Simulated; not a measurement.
# V_Si-H in SiO2 (P3_121), charge −2, part 3 of 3

Wanted: the geometry of V_Si-H at charge −2 in SiO2 (P3_121), and the states that it brings. We take a cell of 72 host atoms with 1 Si taken out and 1 H put in.

Plane-wave PAW DFT, r2SCAN; relaxation and single points of a defect supercell at fixed charge in a uniform background.

So far. Step 3 (Single point): Under r2SCAN at the first k-point of a 2×2×2 shifted mesh, the highest filled state is spin down, spread over 2 of 72 atoms, and the lowest empty one, 0.74 eV above it, is spin down, spread over 3 of 72 atoms.

### Step 3. Single point (continued)

Level of this step: plane-wave PAW DFT, r2SCAN; single point of a charged defect supercell on the structure relaxed with r2SCAN; PAW set soft_1.

Valence density in the ab plane at fractional z = 0.500, through the centre, with atoms of O and Si and H within 0.45 Å of it. It is the smooth field of the valence electrons, not physical close to the nuclei.

Ten steps, logarithmic in the rise over the least value, from '_' (0.0 e/Å³) to '@' (3.7 e/Å³), each cell a mean:
```
________..::==##%%##++--..____________..--++****==::..__
....____..==**%%%%##++--::::::..____..::++####**==::....
--::....::==**%%##++==========::..__..--**####++==----==
==::....::==****++==++**##**==::....::==++**++====++****
==::....--======--++**####**==::....--======--++**####**
--....--====----==++**##**==::....--====------++######++
....::========--==++++====::....::--====----==++**++==--
..::--==========------::........----============----::..
....::----------::::............::----====--::::....____
__....::::::::::::::----::..__....::::----::......______
______........::==++**++--..______....::......::::....__
__________..::==##%%%%**==..________......::--====--..__
__________::==**@@@@%%**--::........__..::==****++--..__
....____..::++##%%%%**++========--....::==**####++--::..
--::..__..::==****++++****####**==::..--++**##**==----==
++--..__..::------==**##%%@@%%**--..::--++****++==++****
++--..____......::--++##@@@@##++::..::==========**##%%##
==::..............::++**####==::::::--==------++##%%%%##
::......::::......::--====--::..::--======--==++**##**==
......::--::::......::::::......::--================--::
__..::::--::::..______________..::----====--::::::....__
__..::::::::....__....__________..::------::......______
__..............::--::::________....::::......::::..____
__________..::==++++==--..__________......::--==--::..__
```
Columns run along a (9.8 Å), rows up along b (9.8 Å). Atoms in or near the plane, at fractional coordinates: O at (0.46, 0.32), O at (0.32, 0.47), Si at (0.26, 0.77), Si at (0.77, 0.26), Si at (0.76, 0.76), H at (0.39, 0.36).

Electrostatic potential energy in the ab plane at fractional z = 0.500, through the centre, with atoms of O and Si and H within 0.45 Å of it. With pseudopotentials it is smooth inside the atoms' cores, unlike the true potential.

Ten even steps from '_' (-29 eV) to '@' (12 eV), each cell a mean:
```
@@@@@@@@@@@@@@##==++%%@@@@@@@@@@@@@@@@@@@@%%##%%@@@@@@@@
@@@@@@@@@@@@##--::**%%%%@@@@@@@@@@@@@@@@%%**++##%%%%@@@@
@@@@@@@@@@%%##====**##%%%%@@@@@@@@@@@@%%%%**++**##%%%%@@
@@@@@@@@%%%%++::....++****##@@@@@@@@%%%%**--..::++####%%
@@@@@@%%%%++......__==++++##@@@@@@%%%%**......__==++++##
@@@@%%%%**....==....****##@@@@@@@@%%##::..++::..++++**%%
@@@@%%%%++______..**%%%%@@@@@@@@%%%%++____....++##%%%%@@
@@@@%%%%**==--==**%%@@@@@@@@@@@@%%%%**--..--**%%%%@@@@@@
@@@@@@%%%%####%%%%@@@@@@@@@@@@@@@@%%####**##%%%%@@@@@@@@
@@@@@@@@%%%%%%@@@@@@@@@@@@@@@@@@@@@@%%%%%%%%@@@@@@@@@@@@
@@@@@@@@@@@@@@@@@@@@@@@@@@@@@@@@@@@@@@@@@@@@@@@@@@@@@@@@
@@@@@@@@@@@@@@@@##====%%@@@@@@@@@@@@@@@@@@@@@@@@@@@@@@@@
@@@@@@@@@@@@@@##::..==%%@@@@@@@@@@@@@@@@@@@@%%##%%@@@@@@
@@@@@@@@@@@@@@**--==##%%%%%%@@@@@@@@@@@@@@##++++%%%%@@@@
@@@@@@@@@@@@@@@@%%%%**::++****%%@@@@@@@@%%**++**##%%%%@@
@@@@@@@@@@@@@@@@@@%%--::::..--%%@@@@@@%%**==....==######
%%@@@@@@@@@@@@@@@@%%##++....**@@@@@@%%**::__..__--==--++
@@@@@@@@@@@@@@@@@@@@@@##++##@@@@@@%%##--__==--__==----##
@@@@@@@@@@@@@@@@@@@@@@@@@@@@@@@@@@%%**..__..__==####%%@@
@@@@@@@@@@@@@@@@@@@@@@@@@@@@@@@@@@%%**--::--++##%%@@@@@@
@@@@@@@@@@@@@@@@@@@@@@@@@@@@@@@@@@%%####**##%%%%@@@@@@@@
@@@@@@@@@@@@@@@@@@@@@@@@@@@@@@@@@@@@%%%%%%%%@@@@@@@@@@@@
@@@@@@@@@@@@@@@@@@@@@@@@@@@@@@@@@@@@@@@@@@@@@@@@@@@@@@@@
@@@@@@@@@@@@@@@@%%%%@@@@@@@@@@@@@@@@@@@@@@@@@@@@@@@@@@@@
```
Columns run along a (9.8 Å; values clipped at the 3rd and 97th percentile), rows up along b (9.8 Å). Atoms in or near the plane, at fractional coordinates: O at (0.46, 0.32), O at (0.32, 0.47), Si at (0.26, 0.77), Si at (0.77, 0.26), Si at (0.76, 0.76), H at (0.39, 0.36).

### Step 4. Summary of results

```
charge                                                                 : −2
total moment                                                           : 1.00 μB, locked in the input
energy gained in the first finished relaxation of this state as set up : 4.21 eV, from the start as set up
largest displacement from the places given at the start                : 0.77 Å
atoms nearest to the centre                                            : H 1.14, O 1.70, O 1.70, O 1.80, O 1.81, Si 2.88, Si 2.91, Si 2.92 Å
highest filled state at the first k-point                              : spin down, spread over 2 of 72 atoms
lowest empty state at the first k-point                                : 0.74 eV above it, spin down, spread over 3 of 72 atoms
largest moment in an atom's sphere                                     : 0.36 μB on O15; 1 other comes within a tenth of that
largest contact hyperfine coupling                                     : -78 MHz (17O, O4)
```

**Reading.** At charge −2 the cell relaxes by 4.21 eV from its start (a figure that depends in part on that start) in its first finished relaxation; after the last one (r2SCAN) atoms stand up to 0.77 Å from the places given at the start; at the first k-point the highest filled state is spread over 2 of 72 atoms and the lowest empty one lies 0.74 eV above it. The energy fell by 4.209 eV from the randomly displaced start; against the sites as typed, H72 ends farthest off, by 0.77 Å, once the mean shift is taken out. What this leaves open: r2SCAN makes the gap too small and tends to spread out bound carriers.

Measured cost of this study's runs, whether or not they are used above, on shared hosts:

| run | level | formula | atoms | charge | k-mesh | cutoff | hardware | runs | wall time |
| --- | --- | --- | --- | --- | --- | --- | --- | --- | --- |
| relaxation of atoms | r2SCAN | Si23HO48 | 72 | -3 to +1 | 1×1×1 | 500 eV | 4 threads of Arm Neoverse V2 | 3 | 3.9 to 8.7 min each |
| relaxation of atoms | r2SCAN, spin-polarised | Si23HO48 | 72 | -3 to +1 | 1×1×1 | 500 eV | 4 threads of Arm Neoverse V2 | 5 | 8.6 to 13 min each |
| write-host-input (post-processing) | r2SCAN | SiO2 | 9 | 0 | – | – | 4 threads of Arm Neoverse V2 | 2 | 0.29 to 0.33 s each |
| relaxation of atoms and bands | r2SCAN | SiO2 | 9 | 0 | 2×2×2 | 500 eV | 4 threads of Arm Neoverse V2 | 1 | 60 s |
| SCF, from a saved state | r2SCAN | Si23HO48 | 72 | -3 to +1 | 2×2×2 | 500 eV | 4 threads of Arm Neoverse V2 | 3 | 78 to 92 s each |
| SCF and fields at the nuclei, from a saved state | r2SCAN, spin-polarised | Si23HO48 | 72 | -3 to +1 | 2×2×2 | 500 eV | 4 threads of Arm Neoverse V2 | 5 | 3.8 to 4.4 min each |
| SCF, from a saved state | r2SCAN, spin-polarised | Si23HO48 | 72 | 0 | 2×2×2 | 500 eV | 4 threads of Arm Neoverse V2 | 6 | 3.9 to 9.6 min each |
| SCF and bands | r2SCAN | SiO2 | 9 | 0 | 4×4×4 | 500 eV | 4 threads of Arm Neoverse V2 | 1 | 36 s |
| place-levels (post-processing) | r2SCAN | Si23HO48 | 72 | 0 | – | – | 4 threads of Arm Neoverse V2 | 1 | 0.78 s |
| SCF | PBEsol | Si23HO48; SiO2 | 18 to 72 | -3 to +1 | 1×1×1 to 2×2×1 | 420 eV | 4 threads of Arm Neoverse V2 | 4 | 3.2 to 23 s each |
| SCF | PBEsol, spin-polarised | Si23HO48 | 72 | -3 to +1 | 1×1×1 | 420 eV | 4 threads of Arm Neoverse V2 | 5 | 40 to 69 s each |
| write-host-input (post-processing) | PBEsol | SiO2 | 9 | 0 | – | – | 4 threads of Arm Neoverse V2 | 1 | 0.27 s |
| SCF and bands | PBEsol | SiO2 | 9 | 0 | 7×7×5 | 420 eV | 4 threads of Arm Neoverse V2 | 1 | 12 s |
| place-levels (post-processing) | PBEsol | Si23HO48 | 72 | 0 | – | – | 4 threads of Arm Neoverse V2 | 1 | 0.41 s |
| cell relaxation | r2SCAN | SiO2 | 9 | 0 | 7×7×5 | 500 eV | 8 threads of Arm Neoverse V2 | 1 | 10 s |
| DFPT phonons | PBEsol | SiO2 | 9 | 0 | 6×6×5 | 420 eV | 8 threads of Arm Neoverse V2 | 1 | 56 s |
| SCF | r2SCAN | SiO2 | 9 to 72 | 0 | 1×1×1 to 7×7×5 | 500 eV | 8 threads of Arm Neoverse V2 | 2 | 3.1 to 10 s each |
| relaxation of atoms | r2SCAN | SiO2 | 72 | 0 | 1×1×1 | 500 eV | 8 threads of Arm Neoverse V2 | 1 | 58 s |

Each time is that of one step. Some steps read the files of earlier runs, which need not all be listed here.

[Logs are printed without paths, hosts, clocks, repeated set-up lines and the standing remarks that a program may print on its own settings, such as how far it seeks lower states.]

[Hosts, paths, dates, database ids (printed as entryN), source tags and the programs' standing remarks are cut or masked in the printed files.]

[A defect's name tells the site on which it was built; relaxed atoms can leave that site.]

[For some hosts the program warned that the k-mesh of the response run may be too coarse for force constants and the static dielectric constant; such warnings are not shown here.]
